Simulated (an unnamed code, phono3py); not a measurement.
**BAs (F-43m): solver, mesh and scattering choices in phono3py**

Aim: with force constants in hand, see how mesh, solver, isotopes and boundaries change the conductivity of BAs.

Experimental results on record:
- thermal conductivity 1160 W/m/K near room temperature (given in “Boron isotope effect on the thermal conductivity of boron arsenide single crystals”, 2019, arxiv:1910.02152)
- thermal conductivity 1000 W/m/K near room temperature (given in “Thermal expansion coefficient and lattice anharmonicity of cubic boron arsenide”, 2019, arxiv:1903.01668)

Program: phono3py 4.10.0. Level of theory: DFT LDA, scalar-relativistic, plane waves, PAW; phono3py on the unnamed code's force constants. Results are calculated unless marked as measured.

Report form: the programs' logs are mostly left out.

### Step 1. The structure

The structure is cubic, space group F-43m (No. 216). Conventional cell: a = 4.732 Å, b = 4.732 Å, c = 4.732 Å, α = 90.00°, β = 90.00°, γ = 90.00°. Nearest to B lie 4 As at 2.05 Å. Nearest to As lie 4 B at 2.05 Å. Farther neighbours are not listed.

Structure file:

```cif
data_structure
_symmetry_space_group_name_H-M 'P 1'
_symmetry_Int_Tables_number 1
_cell_length_a 3.3461
_cell_length_b 3.3461
_cell_length_c 3.3461
_cell_angle_alpha 60.000
_cell_angle_beta 60.000
_cell_angle_gamma 60.000
_cell_volume 26.49
loop_
_atom_site_label
_atom_site_type_symbol
_atom_site_fract_x
_atom_site_fract_y
_atom_site_fract_z
_atom_site_occupancy
B1 B 0.00000 0.00000 0.00000 1
As2 As 0.25000 0.25000 0.25000 1
```

### Step 2. Relaxation-time solution

The base run: each mode relaxes on its own with natural isotopes, and rates are split into normal and umklapp parts.

phono3py.yaml

```yaml
phono3py:
  version: "4.10.0"
  frequency_unit_conversion_factor: 15.633302
  symmetry_tolerance: 1.00000e-05

physical_unit:
  atomic_mass: "AMU"
  length: "angstrom"

space_group:
  type: "F-43m"
  number: 216
  Hall_symbol: "F -4 2 3"

primitive_matrix:
- [  1.000000000000000,  0.000000000000000,  0.000000000000000 ]
- [  0.000000000000000,  1.000000000000000,  0.000000000000000 ]
- [  0.000000000000000,  0.000000000000000,  1.000000000000000 ]

supercell_matrix:
- [   3,   0,   0 ]
- [   0,   3,   0 ]
- [   0,   0,   3 ]

# [primitive_cell block left out]
unit_cell:
  lattice:
  - [     0.000000000000000,     2.366041778300000,     2.366041778300000 ] # a
  - [     2.366041778300000,     0.000000000000000,     2.366041778300000 ] # b
  - [     2.366041778300000,     2.366041778300000,     0.000000000000000 ] # c
  points:
  - symbol: B # 1
    coordinates: [  0.000000000000000,  0.000000000000000,  0.000000000000000 ]
    mass: 10.810000
    reduced_to: 1
  - symbol: As # 2
    coordinates: [  0.250000000000000,  0.250000000000000,  0.250000000000000 ]
    mass: 74.921595
    reduced_to: 2

# [supercell block left out]
phonon_supercell_matrix:
- [   6,   0,   0 ]
- [   0,   6,   0 ]
- [   0,   0,   6 ]

# [phonon_primitive_cell block left out]
# [phonon_supercell block left out]
nac:
  born_effective_charge:
  - # 1 (B)
    - [ -0.539379002098638,  0.000000000000000,  0.000000000000000 ]
    - [  0.000000000000000, -0.539379002098638,  0.000000000000000 ]
    - [  0.000000000000000,  0.000000000000000, -0.539379002098638 ]
  - # 2 (As)
    - [  0.539379002098638,  0.000000000000000,  0.000000000000000 ]
    - [  0.000000000000000,  0.539379002098638,  0.000000000000000 ]
    - [  0.000000000000000,  0.000000000000000,  0.539379002098638 ]
  dielectric_constant:
    - [  9.661641836178292,  0.000000000000000,  0.000000000000000 ]
    - [  0.000000000000000,  9.661641836178294,  0.000000000000000 ]
    - [  0.000000000000000,  0.000000000000000,  9.661641836178294 ]
  unit_conversion_factor: 14.399645
```

Launch:

```bash
$ phono3py phono3py.yaml --mesh 23 23 23 --br --isotope --nu --ts 100 150 200 300 400 500 600 800
```

Run time: 90 s. Hardware: 8 threads of Arm Neoverse V1, shared host; peak memory 0.31 GiB; 11 min of CPU time.

Numbers from this step:

```
κ at 300 K                                       : 1477 W/m/K
κ xx, yy, zz at 300 K                            : 1477, 1477, 1477 W/m/K
normal share of three-phonon scattering at 300 K : 0.827
```

W/m/K. Kappa, by row:

```csv
T (K),xx,yy,zz,yz,xz,xy
100,2842,2842,2842,0,0,0
150,2350,2350,2350,0,0,0
200,1977,1977,1977,0,0,0
300,1477,1477,1477,0,0,0
400,1172,1172,1172,0,0,0
500,969.6,969.6,969.6,0,0,0
600,826.2,826.2,826.2,0,0,0
800,637,637,637,0,0,0
```

The lattice thermal conductivity, xx by temperature:

| temperature (K) | lattice thermal conductivity, xx (W/m/K) |
| --- | --- |
| 100 | 2842 |
| 150 | 2350 |
| 200 | 1977 |
| 300 | 1477 |
| 400 | 1172 |
| 500 | 970 |
| 600 | 826 |
| 800 | 637 |

Table of mean scattering rate at 300 K by frequency:

```
frequency (THz)  normal (1/ps)  umklapp (1/ps)
           0.46         2.6e-4          1.4e-5
           1.39        0.00197          1.6e-4
           2.32        0.00687         0.00151
           3.24        0.00494          7.5e-4
           4.17        0.00332          8.0e-4
           5.10        0.00193          4.2e-4
           6.02        0.00136          2.6e-4
           6.95        0.00197          1.2e-4
           7.88        0.00668          4.9e-4
           8.80        0.00847         0.00272
           9.73         0.0138         0.00784
          10.65              -               -
          11.58              -               -
          12.51              -               -
          13.43              -               -
          14.36              -               -
          15.29              -               -
          16.21              -               -
          17.14              -               -
          18.07              -               -
          18.99         0.0219          0.0105
          19.92          0.011         0.00111
          20.85         0.0022               0
          21.77         0.0431          0.0141
```

The base value at 300 K is 1477 W/(m K).

The lattice thermal conductivity, xx is 1477 W/m/K at 300 K, going as T^-0.8 above 200 K.

### Step 3. Two programs, one set of constants

This step: DFT LDA, scalar-relativistic, plane waves, PAW (unnamed code).

The unnamed code's figure includes its coherence part. Comparison, by row:

| T (K) | unnamed-code RTA (W/m/K) | phono3py RTA (W/m/K) | difference (%) |
| --- | --- | --- | --- |
| 100 | 2852 | 2842 | -0.35 |
| 150 | 2356 | 2350 | -0.25 |
| 200 | 1982 | 1977 | -0.25 |
| 300 | 1480 | 1477 | -0.2 |
| 400 | 1174 | 1172 | -0.17 |
| 500 | 971.5 | 969.6 | -0.2 |
| 600 | 827.7 | 826.2 | -0.18 |
| 800 | 638.1 | 637 | -0.17 |

### Step 4. Without isotopes, third order supercell 3×3×3, supercell 6×6×6

Leaving out the isotope term shows how much the natural mass disorder scatters.

This step: DFT LDA, scalar-relativistic, plane waves, PAW; phono3py on the unnamed code's force constants (phono3py 4.10.0).

phono3py.yaml is that of step 2.

Launch:

```bash
$ phono3py phono3py.yaml --mesh 23 23 23 --br --ts 100 150 200 300 400 500 600 800
```

Run time: 80 s. Hardware: 8 threads; peak memory 0.31 GiB.

This step gave:

```yaml
kappa_at_300_k: 1836 W/m/K
kappa_xx_yy_zz_at_300_k: 1836, 1836, 1836 W/m/K
```

W/m/K. Kappa, by row:

| T (K) | xx | yy | zz | yz | xz | xy |
| --- | --- | --- | --- | --- | --- | --- |
| 100 | 4517 | 4517 | 4517 | 0 | 0 | 0 |
| 150 | 3329 | 3329 | 3329 | 0 | 0 | 0 |
| 200 | 2625 | 2625 | 2625 | 0 | 0 | 0 |
| 300 | 1836 | 1836 | 1836 | 0 | 0 | 0 |
| 400 | 1408 | 1408 | 1408 | 0 | 0 | 0 |
| 500 | 1140 | 1140 | 1140 | 0 | 0 | 0 |
| 600 | 956.4 | 956.4 | 956.4 | 0 | 0 | 0 |
| 800 | 722.6 | 722.6 | 722.6 | 0 | 0 | 0 |

κ at 300 K goes from 1477 in the base run to 1836 W/(m K).

### Step 5. Another q-mesh, third order supercell 3×3×3, supercell 6×6×6

The q-mesh of the transport sums changes, with the same scattering terms.

phono3py.yaml is that of step 4.

Launch:

```bash
$ phono3py phono3py.yaml --mesh 5 5 5 --br --isotope --ts 100 300 600
```

It took 2.2 s on 8 threads; peak memory 0.31 GiB; 2.4 s of CPU time.

Numbers from this step:

- κ at 300 K: 2778 W/m/K
- κ xx, yy, zz at 300 K: 2778, 2778, 2778 W/m/K

W/m/K. Kappa, by row:

```
T (K)    xx    yy    zz  yz  xz  xy
  100  2868  2868  2868   0   0   0
  300  2778  2778  2778   0   0   0
  600  1830  1830  1830   0   0   0
```

This mesh is too coarse for the transport sums: κ at 300 K comes out at 2778 against 1477 W/(m K) in the base run.

### Step 6. Another q-mesh, third order supercell 3×3×3, supercell 6×6×6 (run 2)

phono3py.yaml is that of step 5.

Launch:

```bash
$ phono3py phono3py.yaml --mesh 7 7 7 --br --isotope --ts 100 300 600
```

Elapsed: 2.5 s, on 8 threads; peak memory 0.31 GiB.

W/m/K. Kappa, by row:

```
T (K)    xx    yy    zz  yz  xz  xy
  100  2630  2630  2630   0   0   0
  300  1785  1785  1785   0   0   0
  600  1065  1065  1065   0   0   0
```

This mesh is too coarse for the transport sums: κ at 300 K comes out at 1785 against 1477 W/(m K) in the base run.

### Step 7. Another q-mesh, third order supercell 3×3×3, supercell 6×6×6 (run 3)

phono3py.yaml is that of step 6.

Launch:

```bash
$ phono3py phono3py.yaml --mesh 11 11 11 --br --isotope --ts 100 300 600
```

The job ended after 3.8 s (8 threads; peak memory 0.31 GiB).

W/m/K. Kappa, by row:

| T (K) | xx | yy | zz | yz | xz | xy |
| --- | --- | --- | --- | --- | --- | --- |
| 100 | 2704 | 2704 | 2704 | 0 | 0 | 0 |
| 300 | 1562 | 1562 | 1562 | 0 | 0 | 0 |
| 600 | 894.4 | 894.4 | 894.4 | 0 | 0 | 0 |

κ at 300 K goes from 1477 in the base run to 1562 W/(m K).

### Step 8. Another q-mesh, third order supercell 3×3×3, supercell 6×6×6 (run 4)

phono3py.yaml is that of step 7.

Launch:

```bash
$ phono3py phono3py.yaml --mesh 15 15 15 --br --isotope --ts 100 300 600
```

Wall time 10 s (8 threads); peak memory 0.31 GiB.

κ at 300 K goes from 1477 in the base run to 1508 W/(m K).

### Step 9. Another q-mesh, third order supercell 3×3×3, supercell 6×6×6 (run 5)

phono3py.yaml is that of step 8.

Launch:

```bash
$ phono3py phono3py.yaml --mesh 21 21 21 --br --isotope --ts 100 300 600
```

The job ended after 55 s (8 threads; peak memory 0.31 GiB; 6.3 min of CPU time).

κ at 300 K goes from 1477 in the base run to 1483 W/(m K).

### Step 10. Another q-mesh, third order supercell 3×3×3, supercell 6×6×6 (run 6)

phono3py.yaml is that of step 9.

Launch:

```bash
$ phono3py phono3py.yaml --mesh 27 27 27 --br --isotope --ts 100 300 600
```

Run time: 3.7 min. Hardware: 8 threads; peak memory 0.31 GiB; 27 min of CPU time.

κ at 300 K goes from 1477 in the base run to 1475 W/(m K).

### Step 11. Mesh convergence

This step: DFT LDA, scalar-relativistic, plane waves, PAW (phono3py 4.10.0).

Series, by row:

| mesh points along each axis | kappa at 100 K (W/m/K) | kappa at 300 K (W/m/K) | kappa at 600 K (W/m/K) | seconds |
| --- | --- | --- | --- | --- |
| 5 | 2868 | 2778 | 1830 | 2.25 |
| 7 | 2630 | 1785 | 1065 | 2.5 |
| 11 | 2704 | 1562 | 894.4 | 3.8 |
| 15 | 2784 | 1508 | 851.5 | 9.98 |
| 21 | 2825 | 1483 | 830.3 | 54.52 |
| 27 | 2872 | 1475 | 822.8 | 224.1 |

### Step 12. Boundary scattering, third order supercell 3×3×3, supercell 6×6×6

A boundary term v/L is added to each rate, a simple model of grains or a thin sample.

This step: DFT LDA, scalar-relativistic, plane waves, PAW; phono3py on the unnamed code's force constants (phono3py 4.10.0).

phono3py.yaml is that of step 10.

Launch:

```bash
$ phono3py phono3py.yaml --mesh 23 23 23 --br --isotope --boundary-mfp 1 --ts 100 150 200 300 400 500 600 800
```

Wall time 89 s (8 threads); peak memory 0.31 GiB; 11 min of CPU time.

This step gave:

| Property | Result |
| --- | --- |
| κ at 300 K | 605.8 W/m/K |
| κ xx, yy, zz at 300 K | 605.8, 605.8, 605.8 W/m/K |

W/m/K. Kappa, by row:

```
T (K)     xx     yy     zz  yz  xz  xy
  100  533.5  533.5  533.5   0   0   0
  150  642.2  642.2  642.2   0   0   0
  200  653.4  653.4  653.4   0   0   0
  300  605.8  605.8  605.8   0   0   0
  400    548    548    548   0   0   0
  500  497.4  497.4  497.4   0   0   0
  600  454.8  454.8  454.8   0   0   0
  800  388.1  388.1  388.1   0   0   0
```

κ at 300 K goes from 1477 in the base run to 606 W/(m K).

### Step 13. Boundary scattering, third order supercell 3×3×3, supercell 6×6×6 (run 2)

phono3py.yaml is that of step 12.

Launch:

```bash
$ phono3py phono3py.yaml --mesh 23 23 23 --br --isotope --boundary-mfp 100 --ts 100 150 200 300 400 500 600 800
```

The job ended after 90 s (8 threads; peak memory 0.31 GiB).

Numbers from this step:

* κ at 300 K: 1450 W/m/K
* κ xx, yy, zz at 300 K: 1450, 1450, 1450 W/m/K

κ at 300 K goes from 1477 in the base run to 1450 W/(m K).

### Step 14. Direct solution of the linearised equation, third order supercell 3×3×3, supercell 6×6×6

Solving the linearised equation directly keeps the heat that normal processes pass on between modes; it is dearer, so the mesh may be smaller.

phono3py.yaml is that of step 13.

Launch:

```bash
$ phono3py phono3py.yaml --mesh 19 19 19 --lbte --isotope --ts 100 300 600
```

Run time: 4.5 min. Hardware: 8 threads; peak memory 0.5 GiB.

Numbers from this step:

```yaml
kappa_at_300_k: 2440 W/m/K
kappa_xx_yy_zz_at_300_k: 2440, 2440, 2440 W/m/K
```

W/m/K. Kappa, by row:

```
T (K)    xx    yy    zz  yz  xz  xy  RTA mean
  100  4067  4067  4067   0   0   0      2804
  300  2440  2440  2440   0   0   0      1486
  600  1427  1427  1427   0   0   0     833.3
```

On this mesh the direct solution gives 2440 W/(m K) at 300 K; the base run used another mesh, so the two can't be set side by side.

Between step 2 and this run (q-mesh of the transport sums 19×19×19 and solver LBTE) the value for the κ at 300 K moves from 1477 W/m/K to 2440 W/m/K (+65 %).

### Step 15. Adding coherences, third order supercell 3×3×3, supercell 6×6×6

Close branches can carry heat by tunnelling between them, which the particle picture leaves out.

phono3py.yaml is that of step 14.

Launch:

```bash
$ phono3py phono3py.yaml --mesh 23 23 23 --br --isotope --tt smm19 --ts 100 150 200 300 400 500 600 800
```

It took 77 s on 8 threads; peak memory 0.31 GiB.

This step gave:

```
κ at 300 K            : 1478 W/m/K
κ xx, yy, zz at 300 K : 1478, 1478, 1478 W/m/K
```

W/m/K. Kappa, by row:

```
T (K)     xx     yy     zz  yz  xz  xy  intra mean  inter mean
  100   2847   2847   2847   0   0   0        2842       4.415
  150   2352   2352   2352   0   0   0        2350       2.133
  200   1979   1979   1979   0   0   0        1977       1.326
  300   1478   1478   1478   0   0   0        1477      0.7298
  400   1173   1173   1173   0   0   0        1172       0.515
  500    970    970    970   0   0   0       969.6      0.4103
  600  826.5  826.5  826.5   0   0   0       826.2      0.3491
  800  637.3  637.3  637.3   0   0   0         637      0.2801
```

κ at 300 K goes from 1477 in the base run to 1478 W/(m K).

### Step 16. Gaussian smearing, third order supercell 3×3×3, supercell 6×6×6

A Gaussian replaces the tetrahedron method for energy conservation; its width must match the mesh.

phono3py.yaml is that of step 15.

Launch:

```bash
$ phono3py phono3py.yaml --mesh 23 23 23 --br --isotope --sigma 0.03 --ts 100 300 600
```

The job ended after 70 s (8 threads; peak memory 0.31 GiB; 8.5 min of CPU time).

Numbers from this step:

| Property | Result |
| --- | --- |
| κ at 300 K | 1465 W/m/K |
| κ xx, yy, zz at 300 K | 1465, 1465, 1465 W/m/K |

W/m/K. Kappa, by row:

```
T (K)     xx     yy     zz  yz  xz  xy
  100   2758   2758   2758   0   0   0
  300   1465   1465   1465   0   0   0
  600  824.5  824.5  824.5   0   0   0
```

With a width of 0.03 THz κ at 300 K is 1465 W/(m K), -0.8 % from the tetrahedron value.

### Step 17. Gaussian smearing, third order supercell 3×3×3, supercell 6×6×6 (run 2)

phono3py.yaml is that of step 16.

Launch:

```bash
$ phono3py phono3py.yaml --mesh 23 23 23 --br --isotope --sigma 0.05 --ts 100 300 600
```

Wall time 70 s (8 threads); peak memory 0.31 GiB.

Numbers from this step:

```
κ at 300 K            : 1459 W/m/K
κ xx, yy, zz at 300 K : 1459, 1459, 1459 W/m/K
```

With a width of 0.05 THz κ at 300 K is 1459 W/(m K), -1.2 % from the tetrahedron value.

### Step 18. Two-phonon phase space, third order supercell 3×3×3, supercell 6×6×6

The two-phonon density of states counts the channels open to a mode, without matrix elements.

phono3py.yaml is that of step 17.

Launch:

```bash
$ phono3py phono3py.yaml --mesh 27 27 27 --jdos --gp 0 --num-freq-points 80
```

Run time: 2.2 s. Hardware: 8 threads; peak memory 0.31 GiB; 3.7 s of CPU time.

The joint density of states at Gamma by frequency; read off at these points:

```
frequency (THz)  absorption class (1/THz)  decay class (1/THz)
            0.0                         0                    0
            1.1                      3.88              0.00179
            2.3                      4.04               0.0111
            3.4                      1.06               0.0270
            5.1                     0.101               0.0702
            6.2                         0                0.123
            7.3                         0                0.219
            8.5                         0                0.492
            9.6                    0.0995                0.619
           10.7                      2.90                0.831
           11.9                      1.68                 1.04
           13.0                      3.56                 1.23
           14.7                      2.48                 1.15
           15.8                      2.62                0.945
           17.0                      1.55                0.403
           18.1                     0.428                0.150
           19.2                     0.136               0.0116
           20.4                    0.0182                    0
           21.5                         0              0.00434
           23.2                         0                0.290
           24.3                         0                 2.20
           25.4                         0                 3.38
           26.6                         0                 2.86
           27.7                         0                 4.44
           28.8                         0                 1.49
           30.0                         0                 1.36
           31.6                         0               0.0683
           32.8                         0                    0
           33.9                         0                    0
           35.0                         0                    0
           36.2                         0                    0
           37.3                         0                    0
           38.4                         0                 2.46
           39.6                         0                 1.26
           41.3                         0                 4.29
           42.4                         0               0.0269
           43.5                         0                0.301
           44.6                         0                    0
```

The most distinct maxima of the joint density of states at Gamma (absorption class) lie at 2.3, 10.7 and 13.0 THz, the highest at 2.26 THz.

### Step 19. Without the dipole term, third order supercell 3×3×3, supercell 6×6×6

Dropping the dipole term tests how much its part of the interpolation matters for κ.

phono3py.yaml is that of step 18.

Launch:

```bash
$ phono3py phono3py.yaml --mesh 23 23 23 --br --isotope --nonac --ts 100 300 600
```

Wall time 86 s (8 threads); peak memory 0.31 GiB.

Numbers from this step:

```yaml
kappa_at_300_k: 1479 W/m/K
kappa_xx_yy_zz_at_300_k: 1479, 1479, 1479 W/m/K
```

(Part 1 of 2 ends here.)

[Logs are printed without paths, hosts, clocks, repeated set-up lines and the standing remarks that a program may print on its own settings, such as how far it seeks lower states.]

[Hosts, paths, dates, database ids (printed as entryN), source tags and the programs' standing remarks are cut or masked in the printed files.]

[A step with changed settings may run another functional than the one named; its input shows which.]

[Pressures of single members of a volume series are the stress at the run's cutoff; with an incomplete basis they can lie off −dE/dV of the same runs, and they are not shown converged.]
